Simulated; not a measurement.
**The hydrogen interstitial H_i (4-fold void) in YPO4 (I4_1/amd) at charge +1**

Wanted: the geometry of H_i (4-fold void) at charge +1 in YPO4 (I4_1/amd), and the states that it brings. We take a cell of 48 host atoms with 1 H put in.

Program: an electronic-structure code. Level of theory: plane-wave PAW DFT, LDA; relaxation and single points of a defect supercell at fixed charge in a uniform background. Results are calculated unless marked as measured.

### Step 1. The starting structure

The cell holds 49 atoms: 8 Y, 8 P, 32 O and 1 H. Cell: a = 9.052 Å, b = 9.052 Å, c = 9.634 Å, α = 57.9°, β = 57.9°, γ = 64.3°. It derives from YPO4 (space group I4_1/amd). Nearest the centre at fractional (0.839, 0.286, 0.911): H49 at 0.00 Å, O17 at 1.92 Å, O40 at 1.92 Å, O28 at 1.92 Å, O35 at 1.92 Å, Y8 at 2.29 Å, Y1 at 2.29 Å, O44 at 2.73 Å. The cell carries charge +1.

As a file:

```xyz
49
Lattice="0.0000 6.8120 5.9613 6.8120 0.0000 5.9613 6.8120 6.8120 0.0000" Properties=species:S:1:pos:R:3 pbc="T T T"
Y     0.0000    0.0000    0.0000
Y     3.4060    3.4060    2.9807
Y     6.8120    6.8120    5.9613
Y    10.2180   10.2180    8.9420
Y    10.2180    6.8120    4.4710
Y     6.8120    3.4060    7.4517
Y     3.4060    6.8120    4.4710
Y     6.8120   10.2180    7.4517
P     6.8120    3.4060    4.4710
P    10.2180    6.8120    7.4517
P     6.8120   10.2180    4.4710
P     3.4060    6.8120    7.4517
P     3.4060    3.4060    0.0000
P     6.8120    6.8120    2.9807
P     3.4060    3.4060    5.9613
P     6.8120    6.8120    8.9420
O     6.8120    5.6115    2.0204
O    10.2180    9.0175    5.0011
O     6.8120    5.6115    7.9817
O     3.4060    9.0175    5.0011
O    11.4185    6.8120    6.4914
O     1.2005    3.4060    3.5107
O     4.6065    6.8120    6.4914
O     8.0125   10.2180    9.4721
O     5.6115    3.4060    3.5107
O     9.0175    6.8120    6.4914
O    12.4235   10.2180    9.4721
O     2.2055    6.8120    6.4914
O    10.2180    4.6065    5.0011
O     6.8120    8.0125    2.0204
O     3.4060    4.6065    5.0011
O     6.8120    8.0125    7.9817
O     9.0175    3.4060    6.9216
O     5.6115    6.8120    3.9409
O     9.0175   10.2180    6.9216
O     5.6115    6.8120    9.9022
O     3.4060    1.2005    2.4506
O     6.8120    4.6065    5.4312
O    10.2180    8.0125    8.4119
O     6.8120   11.4185    5.4312
O     6.8120    2.2055    5.4312
O     3.4060    5.6115    2.4506
O     6.8120    9.0175    5.4312
O    10.2180   12.4235    8.4119
O     8.0125    6.8120    3.9409
O     4.6065    3.4060    6.9216
O     8.0125    6.8120    9.9022
O     4.6065   10.2180    6.9216
H     8.1507   11.9210    6.7065
```

The host's dielectric constants go in as inputs: (3.21, 3.21, 3.63) for the electrons alone, (8.66, 8.66, 9.87) with the ions, from a response run on this crystal (DFPT, PBEsol) at that run's own cell.

The cell's shortest repeat is 9.1 Å.

### Step 2. Geometry, LDA

Random displacements of about 0.05 Å break the site symmetry at the start, so that the relaxation can reach a distorted minimum if there is one. Forces are taken at the zone centre alone. The cell holds 1 electron fewer than the neutral one, with a uniform background that keeps it neutral on the whole.

The input, qp1.relax_smeared/input.yaml:

```yaml
crystal:
  lattice:
    - [0.0, 6.81200322, 5.96132021]
    - [6.81200322, 0.0, 5.96132021]
    - [6.81200322, 6.81200322, 0.0]
  atoms:
    - { symbol: "Y", position: [0.0, 0.0, 0.0] }
    - { symbol: "Y", position: [0.25, 0.25, 0.25] }
    - { symbol: "Y", position: [0.5, 0.5, 0.5] }
    - { symbol: "Y", position: [0.75, 0.75, 0.75] }
    - { symbol: "Y", position: [0.125, 0.625, 0.875] }
    - { symbol: "Y", position: [0.375, 0.875, 0.125] }
    - { symbol: "Y", position: [0.625, 0.125, 0.375] }
    - { symbol: "Y", position: [0.875, 0.375, 0.625] }
    - { symbol: P, position: [0.125, 0.625, 0.375] }
    - { symbol: P, position: [0.375, 0.875, 0.625] }
    - { symbol: P, position: [0.625, 0.125, 0.875] }
    - { symbol: P, position: [0.875, 0.375, 0.125] }
    - { symbol: P, position: [0.0, 0.0, 0.5] }
    - { symbol: P, position: [0.25, 0.25, 0.75] }
    - { symbol: P, position: [0.5, 0.5, 0.0] }
    - { symbol: P, position: [0.75, 0.75, 0.25] }
    - { symbol: O, position: [0.08134623, 0.25757404, 0.74242596] }
    - { symbol: O, position: [0.33134623, 0.50757404, 0.99242596] }
    - { symbol: O, position: [0.58134623, 0.75757404, 0.24242596] }
    - { symbol: O, position: [0.83134623, 0.00757404, 0.49242596] }
    - { symbol: O, position: [0.20634623, 0.88257404, 0.79365377] }
    - { symbol: O, position: [0.45634623, 0.13257404, 0.04365377] }
    - { symbol: O, position: [0.70634623, 0.38257404, 0.29365377] }
    - { symbol: O, position: [0.95634623, 0.63257404, 0.54365377] }
    - { symbol: O, position: [0.13257404, 0.45634623, 0.36742596] }
    - { symbol: O, position: [0.38257404, 0.70634623, 0.61742596] }
    - { symbol: O, position: [0.63257404, 0.95634623, 0.86742596] }
    - { symbol: O, position: [0.88257404, 0.20634623, 0.11742596] }
    - { symbol: O, position: [0.00757404, 0.83134623, 0.66865377] }
    - { symbol: O, position: [0.25757404, 0.08134623, 0.91865377] }
    - { symbol: O, position: [0.50757404, 0.33134623, 0.16865377] }
    - { symbol: O, position: [0.75757404, 0.58134623, 0.41865377] }
    - { symbol: O, position: [0.16865377, 0.99242596, 0.33134623] }
    - { symbol: O, position: [0.41865377, 0.24242596, 0.58134623] }
    - { symbol: O, position: [0.66865377, 0.49242596, 0.83134623] }
    - { symbol: O, position: [0.91865377, 0.74242596, 0.08134623] }
    - { symbol: O, position: [0.04365377, 0.36742596, 0.13257404] }
    - { symbol: O, position: [0.29365377, 0.61742596, 0.38257404] }
    - { symbol: O, position: [0.54365377, 0.86742596, 0.63257404] }
    - { symbol: O, position: [0.79365377, 0.11742596, 0.88257404] }
    - { symbol: O, position: [0.11742596, 0.79365377, 0.20634623] }
    - { symbol: O, position: [0.36742596, 0.04365377, 0.45634623] }
    - { symbol: O, position: [0.61742596, 0.29365377, 0.70634623] }
    - { symbol: O, position: [0.86742596, 0.54365377, 0.95634623] }
    - { symbol: O, position: [0.24242596, 0.41865377, 0.75757404] }
    - { symbol: O, position: [0.49242596, 0.66865377, 0.00757404] }
    - { symbol: O, position: [0.74242596, 0.91865377, 0.25757404] }
    - { symbol: O, position: [0.99242596, 0.16865377, 0.50757404] }
  supercell: [1, 1, 1]
  defects:
    - { interstitial: { symbol: H, position: [0.839241, 0.285759, 0.910759] } }
total_charge: 1
basis:
  ecutwfc: 700
  xc_grid: 2
hamiltonian:
  xc: lda
kpoints:
  mp_grid: { grid: [1, 1, 1] }
scf:
  occupations: { method: fermi_dirac, width: 0.01 }
  max_iter: 100
output:
  forces: true
  charged_corrections: { epsilon: [3.21, 3.21, 3.63], static_epsilon: [8.66, 8.66, 9.87] }
relax:
  f_tol: 0.01
  max_steps: 80
  random_displacement: { amplitude: 0.05, seed: 7 }
checkpoint:
  write: "../qp1.relax_smeared.run"
  compress: false
  write_wavefunctions: true
  write_every: 100000
```

Started as:

```console
$ dft run input.yaml --threads 4 --pin off --max-ram 7536MiB --backend cpu --events-out ev --progress --plain --runs-dir out
```

Numbers of over 12 decimals in the logs are rounded to 6 here.

The log of the run:

```text
[... repeated set-up lines and file paths are left out, and long positions are rounded to six places ...]
Engine: dft, x86_64-unknown-linux-gnu
Pseudopotentials: kind: paw
Pseudopotential: Y, paw, valence charge 11, recommended cutoff 420 eV (normal), Y.paw
Pseudopotential: P, paw, valence charge 5, recommended cutoff 420 eV (normal), P.paw
Pseudopotential: O, paw, valence charge 6, recommended cutoff 420 eV (normal), O.paw
Pseudopotential: H, paw, valence charge 1, recommended cutoff 420 eV (normal), H.paw
Functional definition: SPW92
  exchange = slater_x
  correlation = pw_c
Crystal: 49 atoms, lattice volume = 553.251 Å³
Basis set: ecut = 700 eV, 23257 PW (Γ), exchange–correlation on 160×160×180 points (8 copies of the dense FFT grid, shifted against one another)
Bands: 209, of which v1, the nominal top of the filled ones, is band 160 counted from 1 (159 counted from 0)
Symmetry: 1 space group operations
k-points: 1
Non-local potential: Y, projectors of the file, l = 0: 3, l = 1: 2, l = 2: 2, l = 3: 1
Non-local potential: P, projectors of the file, l = 0: 2, l = 1: 2, l = 2: 2
Non-local potential: O, projectors of the file, l = 0: 2, l = 1: 2, l = 2: 1
Non-local potential: H, projectors of the file, l = 0: 2, l = 1: 1
PAW form: soft (Blöchl's): semilocal exchange-correlation on the pseudo side does not see the compensation charge
PAW frozen core: Y, regenerated for the run's functional, and the local potential with it (the file was generated under x = pbe(κ = 0.804, μ = 0.219515), c = pbe(β = 0.066725))
PAW frozen core: P, regenerated for the run's functional, and the local potential with it (the file was generated under x = pbe(κ = 0.804, μ = 0.219515), c = pbe(β = 0.066725))
PAW frozen core: O, regenerated for the run's functional, and the local potential with it (the file was generated under x = pbe(κ = 0.804, μ = 0.219515), c = pbe(β = 0.066725))
PAW one-centre angular grid: Y, 590 points (default); XC on 64 Gauss nodes
PAW one-centre angular grid: P, 110 points (default); XC on 64 Gauss nodes
PAW one-centre angular grid: O, 110 points (default); XC on 64 Gauss nodes
PAW one-centre angular grid: H, 110 points (default); XC on 64 Gauss nodes
Initial density: superposition of atomic densities (neutral atoms scaled as one to the charged cell's electrons: chi_scale 0, normalization atom), corrected by the library's trained network
Initial wavefunctions: pseudopotential atomic-orbital guess
Functional: x = slater, c = lda
SCF iter   1: F=—  HF=-53632.291642 eV  |F-HF|=—  |Δ(HF+E_count)|=         —  Δρ=1.60e-2  dr2=1.98e0  ethr=1.77e-3  ⟨swp⟩=6.0  Hψ=970  notcnv=0  defer=38
preconditioner: auto → Resta (q_TF=auto, 2.490 Å⁻¹)  ε∞=3.7  [insulator: Δε(μ)=2.852 eV  Ē_g=16.681 eV  σ=0.010 eV  W_gap=1.00  n_scr=152 (ndim 8)  ℏωp=27.5 eV  f_vac=0.028  D(μ)=0.00/eV (n_scr^D=0)  ε∞_Penn≈3.7]
SCF iter   2: F=—  HF=-53631.753123 eV  |F-HF|=—  |Δ(HF+E_count)|=   5.39e-1  Δρ=6.91e-3  dr2=3.43e-1  ethr=6.19e-4  ⟨swp⟩=3.0  Hψ=298  notcnv=0  defer=42
SCF iter   3: F=—  HF=-53631.642688 eV  |F-HF|=—  |Δ(HF+E_count)|=   1.10e-1  Δρ=2.91e-3  dr2=5.05e-2  ethr=1.07e-4  ⟨swp⟩=4.0  Hψ=278  notcnv=0  defer=42
SCF iter   4: F=—  HF=-53631.627878 eV  |F-HF|=—  |Δ(HF+E_count)|=   1.48e-2  Δρ=1.00e-3  dr2=4.57e-3  ethr=1.58e-5  ⟨swp⟩=3.0  Hψ=300  notcnv=0  defer=42
SCF iter   5: F=—  HF=-53631.626970 eV  |F-HF|=—  |Δ(HF+E_count)|=   9.08e-4  Δρ=6.74e-4  dr2=2.12e-3  ethr=1.43e-6  ⟨swp⟩=2.0  Hψ=326  notcnv=0  defer=42
SCF iter   6: F=—  HF=-53631.627191 eV  |F-HF|=—  |Δ(HF+E_count)|=   2.21e-4  Δρ=1.38e-4  dr2=9.12e-5  ethr=6.63e-7  ⟨swp⟩=2.0  Hψ=330  notcnv=0  defer=42
SCF iter   7: F=—  HF=-53631.627183 eV  |F-HF|=—  |Δ(HF+E_count)|=   8.30e-6  Δρ=6.41e-5  dr2=1.91e-5  ethr=2.85e-8  ⟨swp⟩=2.0  Hψ=287  notcnv=0  defer=42
SCF iter   8: F=-53631.627179 eV  HF=-53631.627180 eV  |F-HF|=1.17e-6  |Δ(HF+E_count)|=   3.29e-6  Δρ=2.05e-5  dr2=2.16e-6  ethr=7.81e-10  ⟨swp⟩=3.0  Hψ=780  notcnv=0
SCF 1 converged in 8 iterations: F = -53631.627179 eV  dr2 = 2.16e-6
  greatest PAW one-centre occupation: 0.993 electrons in one spin orbital (limit 2), on the Y atom at site 4 (counted from 0), in its partial waves of l = 0
relax step   1: F+E_penalty+E_count = -53631.62717862 eV  Δ(F+E_penalty+E_count) = +0.000e0 eV  max|allowed force component| = 4.718e0 eV/Å  Δτ_max = 0.0000 Å  (8 SCF iters, dr2 threshold 2.50e-6 eV, accepted)
[... the SCF cycles and remarks between the steps are left out from here to the last step ...]
relax step   2: F+E_penalty+E_count = -53633.68746531 eV  Δ(F+E_penalty+E_count) = -2.060e0 eV  max|allowed force component| = 2.896e0 eV/Å  Δτ_max = 0.1979 Å  (6 SCF iters, dr2 threshold 1.00e-4 eV, accepted)
relax step   3: F+E_penalty+E_count = -53634.91733240 eV  Δ(F+E_penalty+E_count) = -1.230e0 eV  max|allowed force component| = 1.566e0 eV/Å  Δτ_max = 0.1959 Å  (6 SCF iters, dr2 threshold 1.00e-4 eV, accepted)
relax step   4: F+E_penalty+E_count = -53635.63258589 eV  Δ(F+E_penalty+E_count) = -7.153e-1 eV  max|allowed force component| = 1.208e0 eV/Å  Δτ_max = 0.1951 Å  (6 SCF iters, dr2 threshold 1.00e-4 eV, accepted)
relax step   5: F+E_penalty+E_count = -53636.00420966 eV  Δ(F+E_penalty+E_count) = -3.716e-1 eV  max|allowed force component| = 8.820e-1 eV/Å  Δτ_max = 0.1951 Å  (6 SCF iters, dr2 threshold 1.00e-4 eV, accepted)
relax step   6: F+E_penalty+E_count = -53636.18186302 eV  Δ(F+E_penalty+E_count) = -1.777e-1 eV  max|allowed force component| = 5.183e-1 eV/Å  Δτ_max = 0.2000 Å  (6 SCF iters, dr2 threshold 1.00e-4 eV, accepted)
relax step   7: F+E_penalty+E_count = -53636.23853858 eV  Δ(F+E_penalty+E_count) = -5.668e-2 eV  max|allowed force component| = 3.116e-1 eV/Å  Δτ_max = 0.0767 Å  (5 SCF iters, dr2 threshold 9.28e-5 eV, accepted)
relax step   8: F+E_penalty+E_count = -53636.24671849 eV  Δ(F+E_penalty+E_count) = -8.180e-3 eV  max|allowed force component| = 2.317e-1 eV/Å  Δτ_max = 0.0391 Å  (4 SCF iters, dr2 threshold 3.35e-5 eV, accepted)
relax step   9: F+E_penalty+E_count = -53636.24596851 eV  Δ(F+E_penalty+E_count) = +7.500e-4 eV  max|allowed force component| = 3.341e-1 eV/Å  Δτ_max = 0.0215 Å  (4 SCF iters, dr2 threshold 1.94e-5 eV, rejected (line search))
relax step  10: F+E_penalty+E_count = -53636.24925401 eV  Δ(F+E_penalty+E_count) = -2.536e-3 eV  max|allowed force component| = 7.559e-2 eV/Å  Δτ_max = 0.0108 Å  (6 SCF iters, accepted)
relax step  11: F+E_penalty+E_count = -53636.24988263 eV  Δ(F+E_penalty+E_count) = -6.286e-4 eV  max|allowed force component| = 1.835e-2 eV/Å  Δτ_max = 0.0080 Å  (5 SCF iters, dr2 threshold 6.08e-7 eV, accepted)
relax step  12: F+E_penalty+E_count = -53636.24993577 eV  Δ(F+E_penalty+E_count) = -5.313e-5 eV  max|allowed force component| = 1.231e-2 eV/Å  Δτ_max = 0.0068 Å  (5 SCF iters, accepted)
SCF iter   1: F=—  HF=-53636.249256 eV  |F-HF|=—  |Δ(HF+E_count)|=         —  Δρ=1.25e-4  dr2=3.82e-5  ethr=7.95e-8  ⟨swp⟩=5.0  Hψ=535  notcnv=0  defer=43
SCF iter   2: F=—  HF=-53636.249961 eV  |F-HF|=—  |Δ(HF+E_count)|=   7.05e-4  Δρ=6.62e-5  dr2=1.06e-5  ethr=1.20e-8  ⟨swp⟩=1.0  Hψ=241  notcnv=0  defer=43
SCF iter   3: F=—  HF=-53636.249959 eV  |F-HF|=—  |Δ(HF+E_count)|=   2.45e-6  Δρ=2.04e-5  dr2=1.70e-6  ethr=3.31e-9  ⟨swp⟩=2.0  Hψ=262  notcnv=0  defer=43
SCF iter   4: F=-53636.249958 eV  HF=-53636.249958 eV  |F-HF|=1.33e-8  |Δ(HF+E_count)|=   4.14e-7  Δρ=3.71e-6  dr2=6.00e-8  ethr=3.13e-11  ⟨swp⟩=4.0  Hψ=880  notcnv=0
SCF 13 converged in 4 iterations: F = -53636.249958 eV  dr2 = 6.00e-8
relax step  13: F+E_penalty+E_count = -53636.24995828 eV  Δ(F+E_penalty+E_count) = -2.251e-5 eV  max|allowed force component| = 3.157e-3 eV/Å  Δτ_max = 0.0014 Å  (4 SCF iters, accepted)
NSCF: frozen V_eff on 1 k-points
the band table was solved once a step of the walk had ended and its energy, with any forces and stress, was formed, with the checks that follow a solve (961 applications of the Hamiltonian). They found nothing against the state; [...]
SCF converged after 4 iterations
Free energy (F): -53636.249958 eV
Harris-Foulkes:  -53636.249958 eV  (|F-HF|=1.33e-8)
Internal energy: -53636.249958 eV  (E = F + TS)
E sigma→0 (E₀):  -53636.249958 eV
Fermi energy:    9.854942 eV
--- Per-component energies (eV) ---
  E_band       = -1132.034044
  E_kinetic    = 8749.308184
  E_local      = -16665.032689  (includes V_loc(G=0)·N_el)
  E_nonlocal   = 2290.465534
  E_hartree    = 5664.225398
  E_xc         = -4224.488724
  E_vxc        = -5113.398727  (∫ρ·V_xc dr)
  E_paw        = -30845.036825  (= ΣΔE_a)
  E_vpaw       = -1721.835404  (= ΣTr[D̂ρ^β])
  E_aug_tail   = 0.007719  (compensation charges beyond the density's cutoff)
  E_ewald      = -18612.375543
  E_core_change = 6.676986  (= ΣΔE_core)
  E_smearing   = -0.000000  (= −TS)
  E_closure    = -0.000000  (closes the sum)
  E_deformation_potential = 16.977077  (in the stress; not in F)
  Σ components = -53636.249958   (vs F -53636.249958, Δ=0.00e0)
--- Forces (eV/Å), atoms counted from 1 ---
  atom   1  Y      0.00065644    -0.00156808    -0.00043024
  atom   2  Y     -0.00149503     0.00099068     0.00012249
  [... 5 atoms left out ...]
  atom   8  Y     -0.00268153    -0.00047230    -0.00149377
  [... 3 atoms left out ...]
  atom  12  P     -0.00068051    -0.00027412    -0.00036138
  [... 4 atoms left out ...]
  atom  17  O     -0.00130440    -0.00054548     0.00107727
  [... 10 atoms left out ...]
  atom  28  O     -0.00147525    -0.00238011     0.00089171
  [... 2 atoms left out ...]
  atom  31  O     -0.00006762     0.00043285     0.00054359
  [... 3 atoms left out ...]
  atom  35  O      0.00119631     0.00285204     0.00049766
  [... 4 atoms left out ...]
  atom  40  O      0.00018612    -0.00120691     0.00039384
  [... 3 atoms left out ...]
  atom  44  O      0.00065266    -0.00040443    -0.00125825
  [... 4 atoms left out ...]
  atom  49  H     -0.00025692     0.00266626    -0.00019900
  max |Σ_I F_I| component: 1.30e-4 eV/Å
--- Charged-cell corrections in eV (Makov–Payne, q = +1.000 e, ε = [8.660, 8.660, 9.870]) ---
  F (periodic)     = -53636.249958  (uncorrected; the corrections below are reported, never added to it)
  E_corr1          = +0.280005  (monopole, q²α_M/2ε̄L, of the cell on which ε is isotropic)
  F Makov-Payne    = -53635.969953  (F + E_corr1; no measured alignment; for a localised charge, not one spread in a band: unchecked)
  no potential alignment in this run, which stands beside a crystal: run the host's input off dft write-host-input, and read the two finished runs by dft place-levels (neither reads a slab, a wire or a sheet, whose cell leaves a vacuum)
--- Band table (eV) ---
  k-point 0: bands = ["-32.5945", "-32.5061", "-32.4865", "-32.4402", [... 201 left out ...] "16.5967", "16.6735", "16.7261", "16.7493"]
--- Relaxed structure (13 steps of the walk, 12 accepted, 0 SCFs on fresh bases) ---
  F+E_penalty+E_count = -53636.24995828 eV   max|allowed force component| = 3.157e-3 eV/Å
  atoms:
    - { symbol: Y, position: [0.007387, -0.010969, -0.004105] }
    - { symbol: Y, position: [0.250057, 0.248340, 0.248577] }
    [... 5 atoms left out ...]
    - { symbol: Y, position: [0.877594, 0.372737, 0.620330] }
    [... 3 atoms left out ...]
    - { symbol: P, position: [0.867664, 0.393024, 0.121670] }
    [... 4 atoms left out ...]
    - { symbol: O, position: [0.083188, 0.251892, 0.739752] }
    [... 10 atoms left out ...]
    - { symbol: O, position: [0.858050, 0.246495, 0.078179] }
    [... 2 atoms left out ...]
    - { symbol: O, position: [0.495612, 0.336198, 0.181378] }
    [... 3 atoms left out ...]
    - { symbol: O, position: [0.687409, 0.467288, 0.856887] }
    [... 4 atoms left out ...]
    - { symbol: O, position: [0.798329, 0.112758, 0.879473] }
    [... 3 atoms left out ...]
    - { symbol: O, position: [0.855353, 0.566373, 0.962363] }
    [... 4 atoms left out ...]
    - { symbol: H, position: [0.798275, 0.321676, 0.986509] }
```

Wall time 51 s (4 threads of Intel Xeon Platinum 8375C at 2.90GHz (Ice Lake), shared host); peak memory 1.3 GiB.

Relaxation path:

```csv
step,energy less that of the first step (eV),largest force component (eV/Å)
1,0.0000,4.7176
2,-2.0603,2.8956
3,-3.2902,1.5661
4,-4.0054,1.2083
5,-4.3770,0.8820
6,-4.5547,0.5183
7,-4.6114,0.3116
8,-4.6195,0.2317
9,-4.6188,0.3341
10,-4.6221,0.0756
11,-4.6227,0.0184
12,-4.6228,0.0123
13,-4.6228,0.0032
```

Relaxation step 9 was tried and not accepted.

The atoms that moved most (Å, from the sites as typed, ahead of the random displacement, the mean shift of all atoms taken out):

| atom | dx | dy | dz | length |
| --- | --- | --- | --- | --- |
| H49 | 0.757 | 0.244 | -0.027 | 0.795 |
| O28 | 0.002 | -0.428 | 0.096 | 0.438 |
| O35 | -0.001 | 0.308 | -0.035 | 0.310 |
| O44 | 0.192 | -0.035 | 0.066 | 0.206 |
| O37 | -0.131 | -0.035 | -0.049 | 0.144 |
| P12 | 0.096 | -0.066 | 0.067 | 0.134 |
| O31 | 0.116 | 0.012 | -0.039 | 0.123 |
| O18 | -0.117 | 0.012 | 0.029 | 0.121 |

The largest force component ends at 0.0032 eV/Å, within the tolerance of 0.01 eV/Å. The energy fell by 4.62 eV, counted from the randomly displaced start.

Neighbours of H49 at the end:

```csv
atom,distance (Å)
O28,1.042
O35,1.655
P12,2.150
O31,2.350
O44,2.355
P15,2.441
O17,2.522
O40,2.591
```

Among the atoms that came to bonding distance: O28–H49 1.04 Å (from 1.92).

(Part 1 of 2 ends here.)

[Logs are printed without paths, hosts, clocks, repeated set-up lines and the standing remarks that a program may print on its own settings, such as how far it seeks lower states.]

[Hosts, paths, dates, database ids (printed as entryN), source tags and the programs' standing remarks are cut or masked in the printed files.]

[A defect's name tells the site on which it was built; relaxed atoms can leave that site.]

[For some hosts the program warned that the k-mesh of the response run may be too coarse for force constants and the static dielectric constant; such warnings are not shown here.]
